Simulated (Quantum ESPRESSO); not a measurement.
# Bands by layer and vacuum level of monolayer T-CdBr2

Aim: the bands that angle-resolved photoemission would see on monolayer T-CdBr2, and the vacuum level. Spin–orbit coupling is left out of the bands unless a step names it.

Calculated with Quantum ESPRESSO 7.5; DFT, PBEsol, plane waves, ultrasoft GBRV pseudopotentials, scalar-relativistic.

The database entry behind the starting cell has ideal inner coordinates that were not refined, so it need not match the best structure at ambient conditions.

**1. Set-up**

The structure is trigonal, space group R-3m (No. 166). The conventional cell has a = 3.950 Å, b = 3.950 Å, c = 18.670 Å, α = 90.00°, β = 90.00°, γ = 120.00°. Cd has 6 Br at 2.76 Å nearest. Br has 3 Cd at 2.76 Å nearest. Farther neighbours and most contacts between anions are not listed.

As a file:

```cif
data_structure
_symmetry_space_group_name_H-M 'R-3m:H'
_symmetry_Int_Tables_number 166
_cell_length_a 3.9500
_cell_length_b 3.9500
_cell_length_c 18.6700
_cell_angle_alpha 90.000
_cell_angle_beta 90.000
_cell_angle_gamma 120.000
_cell_volume 252.27
loop_
_atom_site_label
_atom_site_type_symbol
_atom_site_symmetry_multiplicity
_atom_site_Wyckoff_symbol
_atom_site_fract_x
_atom_site_fract_y
_atom_site_fract_z
_atom_site_occupancy
Cd1 Cd 3 a 0.00000 0.00000 0.00000 1
Br1 Br 6 c 0.66667 0.33333 0.08333 1
```

**2. The crystal that the slab is cut from**

The crystal itself, as given and without relaxation, is the reference for what the surface changes.

Input file scf.in:

```
&control
  calculation = 'scf'
  prefix = 'pes'
  outdir = './tmp'
  pseudo_dir = './pp'
  tprnfor = .true.
  tstress = .true.
/
&system
  ibrav = 0
  nat = 3
  ntyp = 2
  ecutwfc = 40.0
  ecutrho = 200.0
  occupations = 'smearing'
  nbnd = 17
  smearing = 'fd'
  degauss = 0.00147
/
&electrons
  conv_thr = 1.8e-08
  mixing_beta = 0.5
  electron_maxstep = 120
/
ATOMIC_SPECIES
Cd 112.4140 cd_pbesol_v1.uspp.F.UPF
Br 79.9040 br_pbesol_v1.4.uspp.F.UPF
CELL_PARAMETERS angstrom
 1.975000000 1.140266782 6.223333333
 -1.975000000 1.140266782 6.223333333
 0.000000000 -2.280533563 6.223333333
ATOMIC_POSITIONS crystal
Cd 0.000000000 0.000000000 0.000000000
Br 0.750000000 0.750000000 0.750000000
Br 0.250000000 0.250000000 0.250000000
K_POINTS automatic
8 8 8 0 0 0
```

Run with:

```
$ OMP_NUM_THREADS=1 mpirun -n 4 pw.x -nk 4 -in scf.in > scf.out
```

Log:

```text
Program PWSCF v.7.5 starts

     This program is part of the open-source Quantum ESPRESSO suite
     for quantum simulation of materials; please cite
         "P. Giannozzi et al., J. Phys.:Condens. Matter 21 395502 (2009);
         "P. Giannozzi et al., J. Phys.:Condens. Matter 29 465901 (2017);
         "P. Giannozzi et al., J. Chem. Phys. 152 154105 (2020);
          URL
     in publications or presentations arising from this work. More details at

     Parallel version (MPI & OpenMP), running on       4 processor cores
     Number of MPI processes:                 4
     Threads/MPI process:                     1

     MPI processes distributed on     1 nodes
     132211 MiB available memory on the printing compute node when the environment starts

     Current dimensions of program PWSCF are:
     Max number of different atomic species (ntypx) = 10
     Max number of k-points (npk) =  40000
     Max angular momentum in pseudopotentials (lmaxx) =  4
     Message from routine setup:
     using ibrav=0 with symmetry is DISCOURAGED, use correct ibrav instead

     K-points division:     npool     =       4
     Subspace diagonalization in iterative solution of the eigenvalue problem:
     a serial algorithm will be used

     G-vector sticks info
     --------------------
     sticks:   dense  smooth     PW     G-vecs:    dense   smooth      PW
     Sum        1413    1131    371                27041    19337    3567

     Using Slab Decomposition

     bravais-lattice index     =            0
     lattice parameter (alat)  =      12.5252  a.u.
     unit-cell volume          =     567.4721 (a.u.)^3
     number of atoms/cell      =            3
     number of atomic types    =            2
     number of electrons       =        26.00
     number of Kohn-Sham states=           17
     kinetic-energy cutoff     =      40.0000  Ry
     charge density cutoff     =     200.0000  Ry
     scf convergence threshold =      1.8E-08
     mixing beta               =       0.5000
     number of iterations used =            8  plain     mixing
     Exchange-correlation= SLA  PW   PSX  PSC
                           (   1   4  10   8   0   0   0)

     celldm(1)=  12.525151  celldm(2)=   0.000000  celldm(3)=   0.000000
     celldm(4)=   0.000000  celldm(5)=   0.000000  celldm(6)=   0.000000

     crystal axes: (cart. coord. in units of alat)
               a(1) = (   0.297977   0.172037   0.938942 )
               a(2) = (  -0.297977   0.172037   0.938942 )
               a(3) = (   0.000000  -0.344074   0.938942 )

     reciprocal axes: (cart. coord. in units 2 pi/alat)
               b(1) = (  1.677981  0.968783  0.355009 )
               b(2) = ( -1.677981  0.968783  0.355009 )
               b(3) = (  0.000000 -1.937565  0.355009 )

     PseudoPot. # 1 for Cd read from file:
     ./pp/cd_pbesol_v1.uspp.F.UPF
     Pseudo is Ultrasoft + core correction, Zval = 12.0
     Generated by new atomic code, or converted to UPF format
     Using radial grid of  889 points,  6 beta functions with:
                l(1) =   0
                l(2) =   0
                l(3) =   1
                l(4) =   1
                l(5) =   2
                l(6) =   2
     Q(r) pseudized with  6 coefficients,  rinner =    1.000   1.000   1.000
                                                       1.000   1.000

     PseudoPot. # 2 for Br read from file:
     ./pp/br_pbesol_v1.4.uspp.F.UPF
     Pseudo is Ultrasoft + core correction, Zval =  7.0
     Generated by new atomic code, or converted to UPF format
     Using radial grid of  879 points,  6 beta functions with:
                l(1) =   0
                l(2) =   0
                l(3) =   1
                l(4) =   1
                l(5) =   2
                l(6) =   2
     Q(r) pseudized with  8 coefficients,  rinner =    1.200   1.200   1.200
                                                       1.200   1.200

     atomic species   valence    mass     pseudopotential
     Cd               12.00   112.41400     Cd( 1.00)
     Br                7.00    79.90400     Br( 1.00)

     12 Sym. Ops., with inversion, found

   Cartesian axes

     site n.     atom                  positions (alat units)
         1        Cd     tau(   1) = (   0.0000000   0.0000000   0.0000000  )
         2        Br     tau(   2) = (   0.0000000   0.0000000   2.1126204  )
         3        Br     tau(   3) = (   0.0000000   0.0000000   0.7042068  )

     number of k points=    65  Fermi-Dirac smearing, width (Ry)=  0.0015
                       cart. coord. in units 2pi/alat
        k(    1) = (   0.0000000   0.0000000   0.0000000), wk =   0.0039062
        k(    2) = (   0.0000000  -0.2421957   0.0443762), wk =   0.0234375
        k(    3) = (   0.0000000  -0.4843914   0.0887523), wk =   0.0234375
        k(    4) = (   0.0000000  -0.7265871   0.1331285), wk =   0.0234375
        k(    5) = (  -0.0000000   0.9687827  -0.1775047), wk =   0.0117188
        k(    6) = (  -0.2097476  -0.1210978   0.0887523), wk =   0.0234375
        k(    7) = (  -0.2097476  -0.3632935   0.1331285), wk =   0.0468750
        k(    8) = (  -0.2097476  -0.6054892   0.1775047), wk =   0.0468750
        k(    9) = (  -0.2097476   1.0898806  -0.1331285), wk =   0.0468750
        k(   10) = (  -0.2097476   0.8476849  -0.0887523), wk =   0.0468750
        k(   11) = (  -0.2097476   0.6054892  -0.0443762), wk =   0.0468750
        k(   12) = (  -0.2097476   0.3632935  -0.0000000), wk =   0.0234375
        k(   13) = (  -0.4194952  -0.2421957   0.1775047), wk =   0.0234375
        k(   14) = (  -0.4194952  -0.4843914   0.2218808), wk =   0.0468750
        k(   15) = (  -0.4194952   1.2109784  -0.0887523), wk =   0.0468750
        k(   16) = (  -0.4194952   0.9687827  -0.0443762), wk =   0.0468750
[...]
k(   58) = (   1.2584857   0.2421957  -0.1775047), wk =   0.0234375
        k(   59) = (   1.0487381   0.6054892  -0.1775047), wk =   0.0234375
        k(   60) = (  -0.0000000   0.0000000   0.3993855), wk =   0.0078125
        k(   61) = (  -0.0000000   1.6953698   0.0887523), wk =   0.0234375
        k(   62) = (  -0.0000000   1.4531741   0.1331285), wk =   0.0234375
        k(   63) = (   1.4682333   0.8476849  -0.2218808), wk =   0.0234375
        k(   64) = (   1.4682333   0.6054892  -0.1775047), wk =   0.0234375
        k(   65) = (  -0.0000000   0.0000000  -0.5325140), wk =   0.0039062

     Dense  grid:    27041 G-vectors     FFT dimensions: (  60,  60,  60)

     Smooth grid:    19337 G-vectors     FFT dimensions: (  54,  54,  54)

     Estimated max dynamical RAM per process >      63.32 MB

[...]
12.2183

          k =-0.2097-0.6055 0.1775 (  2422 PWs)   bands (ev):

    -9.8600  -9.5899  -3.1872  -3.1050  -2.9774  -2.9465  -2.8766   0.2537
     1.4828   1.7299   2.5423   2.9687   3.4968   8.1390  10.5860  11.4019
    12.0498

          k =-0.2097 1.0899-0.1331 (  2422 PWs)   bands (ev):

[...]
12.0725

          k =-0.2097 0.8477-0.0888 (  2421 PWs)   bands (ev):

[...]
12.3058

          k =-0.2097 0.6055-0.0444 (  2422 PWs)   bands (ev):

[...]
12.3308

          k =-0.2097 0.3633-0.0000 (  2437 PWs)   bands (ev):

[...]
12.2529

          k =-0.4195-0.2422 0.1775 (  2439 PWs)   bands (ev):

[...]
12.3367

          k =-0.4195-0.4844 0.2219 (  2428 PWs)   bands (ev):

[...]
11.8892

          k =-0.4195 1.2110-0.0888 (  2415 PWs)   bands (ev):

[...]
12.1836

          k =-0.4195 0.9688-0.0444 (  2411 PWs)   bands (ev):

[...]
12.2205

          k =-0.4195 0.7266-0.0000 (  2408 PWs)   bands (ev):

[...]
k =-0.6292-0.3633 0.2663 (  2423 PWs)   bands (ev):

[...]
k =-0.6292 1.3321-0.0444 (  2410 PWs)   bands (ev):

[...]
k =-0.6292 1.0899-0.0000 (  2410 PWs)   bands (ev):

[...]
k = 0.8390 0.4844-0.3550 (  2402 PWs)   bands (ev):

[...]
k = 0.0000 0.0000 0.1331 (  2441 PWs)   bands (ev):

[...]
k = 0.0000-0.2422 0.1775 (  2442 PWs)   bands (ev):

[...]
k = 0.0000-0.4844 0.2219 (  2436 PWs)   bands (ev):

[...]
k =-0.0000 1.2110-0.0888 (  2428 PWs)   bands (ev):

[...]
k =-0.0000 0.9688-0.0444 (  2420 PWs)   bands (ev):

[...]
k =-0.0000 0.7266-0.0000 (  2427 PWs)   bands (ev):

[...]
k =-0.0000 0.4844 0.0444 (  2439 PWs)   bands (ev):

[...]
k =-0.2097-0.1211 0.2219 (  2443 PWs)   bands (ev):

[...]
k =-0.2097-0.3633 0.2663 (  2443 PWs)   bands (ev):

[...]
k =-0.2097 1.3321-0.0444 (  2436 PWs)   bands (ev):

[...]
k =-0.2097 1.0899-0.0000 (  2422 PWs)   bands (ev):

[...]
k =-0.2097 0.8477 0.0444 (  2417 PWs)   bands (ev):

[...]
k =-0.2097 0.6055 0.0888 (  2421 PWs)   bands (ev):

[...]
k =-0.4195-0.2422 0.3106 (  2435 PWs)   bands (ev):

[...]
k =-0.4195 1.4532-0.0000 (  2429 PWs)   bands (ev):

[...]
k =-0.4195 1.2110 0.0444 (  2406 PWs)   bands (ev):

[...]
k =-0.4195 0.9688 0.0888 (  2415 PWs)   bands (ev):

[...]
k =-0.4195 0.7266 0.1331 (  2410 PWs)   bands (ev):

[...]
k = 1.0487 0.6055-0.3106 (  2419 PWs)   bands (ev):

[...]
k = 1.0487 0.3633-0.2663 (  2416 PWs)   bands (ev):

[...]
k = 1.0487 0.1211-0.2219 (  2422 PWs)   bands (ev):

[...]
k = 1.0487-0.1211-0.1775 (  2414 PWs)   bands (ev):

[...]
k = 0.8390 0.4844-0.2219 (  2410 PWs)   bands (ev):

[...]
k = 0.8390 0.2422-0.1775 (  2401 PWs)   bands (ev):

[...]
k = 0.6292 0.3633-0.1331 (  2425 PWs)   bands (ev):

[...]
k = 0.0000 0.0000 0.2663 (  2427 PWs)   bands (ev):

[...]
k = 0.0000-0.2422 0.3106 (  2432 PWs)   bands (ev):

[...]
k =-0.0000 1.4532-0.0000 (  2435 PWs)   bands (ev):

[...]
k =-0.0000 1.2110 0.0444 (  2418 PWs)   bands (ev):

[...]
k =-0.0000 0.9688 0.0888 (  2418 PWs)   bands (ev):

[...]
k =-0.2097-0.1211 0.3550 (  2429 PWs)   bands (ev):

[...]
k =-0.2097 1.5743 0.0444 (  2431 PWs)   bands (ev):

[...]
k =-0.2097 1.3321 0.0888 (  2425 PWs)   bands (ev):

[...]
k =-0.2097 1.0899 0.1331 (  2415 PWs)   bands (ev):

[...]
k = 1.2585 0.7266-0.2663 (  2435 PWs)   bands (ev):

[...]
k = 1.2585 0.4844-0.2219 (  2425 PWs)   bands (ev):

[...]
k = 1.2585 0.2422-0.1775 (  2418 PWs)   bands (ev):

[...]
12.0639

          k = 1.0487 0.6055-0.1775 (  2427 PWs)   bands (ev):

[...]
11.9678

          k =-0.0000 0.0000 0.3994 (  2415 PWs)   bands (ev):

[...]
11.8549

          k =-0.0000 1.6954 0.0888 (  2422 PWs)   bands (ev):

[...]
12.0535

          k =-0.0000 1.4532 0.1331 (  2439 PWs)   bands (ev):

    -9.8836  -9.7219  -3.2010  -3.1763  -2.9901  -2.9713  -2.9111   0.2961
     1.8462   2.5878   2.6461   2.8632   3.6401   7.9376  10.2313  11.6430
    12.3313

          k = 1.4682 0.8477-0.2219 (  2421 PWs)   bands (ev):

   -10.0351  -9.7776  -3.2410  -3.2389  -3.0680  -2.9438  -2.9311   0.6272
     2.2039   2.8373   2.9230   3.3360   3.7066   8.0107   9.5430  11.4312
    12.1104

          k = 1.4682 0.6055-0.1775 (  2422 PWs)   bands (ev):

    -9.9239  -9.7438  -3.2094  -3.1878  -3.0216  -2.9611  -2.9223   0.4039
     2.0386   2.5359   2.6600   3.1419   3.5463   8.0915  10.3801  11.2173
    11.7498

          k =-0.0000 0.0000-0.5325 (  2412 PWs)   bands (ev):

   -10.0911  -9.8053  -3.2642  -3.2642  -3.0966  -2.9310  -2.9310   0.7681
     2.1389   3.0897   3.0897   3.7109   3.7109   7.8478   8.9398  11.8990
    11.8990

     the Fermi energy is     5.6099 ev

!    total energy              =    -195.69515685 Ry
     estimated scf accuracy    <          7.3E-09 Ry
     smearing contrib. (-TS)   =       0.00000000 Ry
     internal energy E=F+TS    =    -195.69515685 Ry

     The total energy is F=E-TS. E is the sum of the following terms:
     one-electron contribution =     -57.64444543 Ry
     hartree contribution      =      45.56601013 Ry
     xc contribution           =     -78.44432192 Ry
     ewald contribution        =    -105.17239964 Ry

     convergence has been achieved in   8 iterations

     negative rho (up, down):  2.157E-02 0.000E+00

     Forces acting on atoms (cartesian axes, Ry/au):

     atom    1 type  1   force =     0.00000000    0.00000000   -0.00000000
     atom    2 type  2   force =     0.00000000   -0.00000000    0.00101398
     atom    3 type  2   force =    -0.00000000    0.00000000   -0.00101398

     Total force =     0.001434     Total SCF correction =     0.000204
     SCF correction compared to forces is large: reduce conv_thr to get better values

     Computing stress (Cartesian axis) and pressure

     negative rho (up, down):  2.157E-02 0.000E+00
          total   stress  (Ry/bohr**3)                   (kbar)     P=        7.18
   0.00004823   0.00000000  -0.00000000            7.09        0.00       -0.00
  -0.00000000   0.00004823  -0.00000000           -0.00        7.09       -0.00
   0.00000000  -0.00000000   0.00004996            0.00       -0.00        7.35

     XML data file, charge density, pseudopotentials, collected wavefunctions

     Called by init_run:

     Called by electrons:

     Called by c_bands:

     Called by *egterg:

     Called by h_psi:
                                        0.00s GPU  (    1300 calls)

     General routines

     Parallel routines

=------------------------------------------------------------------------------=
   JOB DONE.
=------------------------------------------------------------------------------=
```

Elapsed: 1.8 min, on 4 MPI ranks of Intel Xeon at 2.50GHz (Skylake/Cascade Lake), shared host.

This step gave:

| Item | Value |
| --- | --- |
| free energy | -2662.5682 eV |
| Fermi energy | 5.610 eV |
| pressure | 0.718 GPa |
| gap on the k-mesh | 2.723 eV |

At this level the gap is 2.72 eV on the k-mesh of the self-consistent run, which can miss the band edges.

(Continued in part 2 of 4.)

[Logs are printed without paths, hosts, clocks, repeated set-up lines and the standing remarks that a program may print on its own settings, such as how far it seeks lower states.]

[Hosts, paths, dates, database ids (printed as entryN), source tags and the programs' standing remarks are cut or masked in the printed files.]

[Maps of the electrostatic potential energy from the unnamed code leave out the sawtooth potential of an applied field or a dipole correction, so their vacuum need not be flat; work functions include it.]
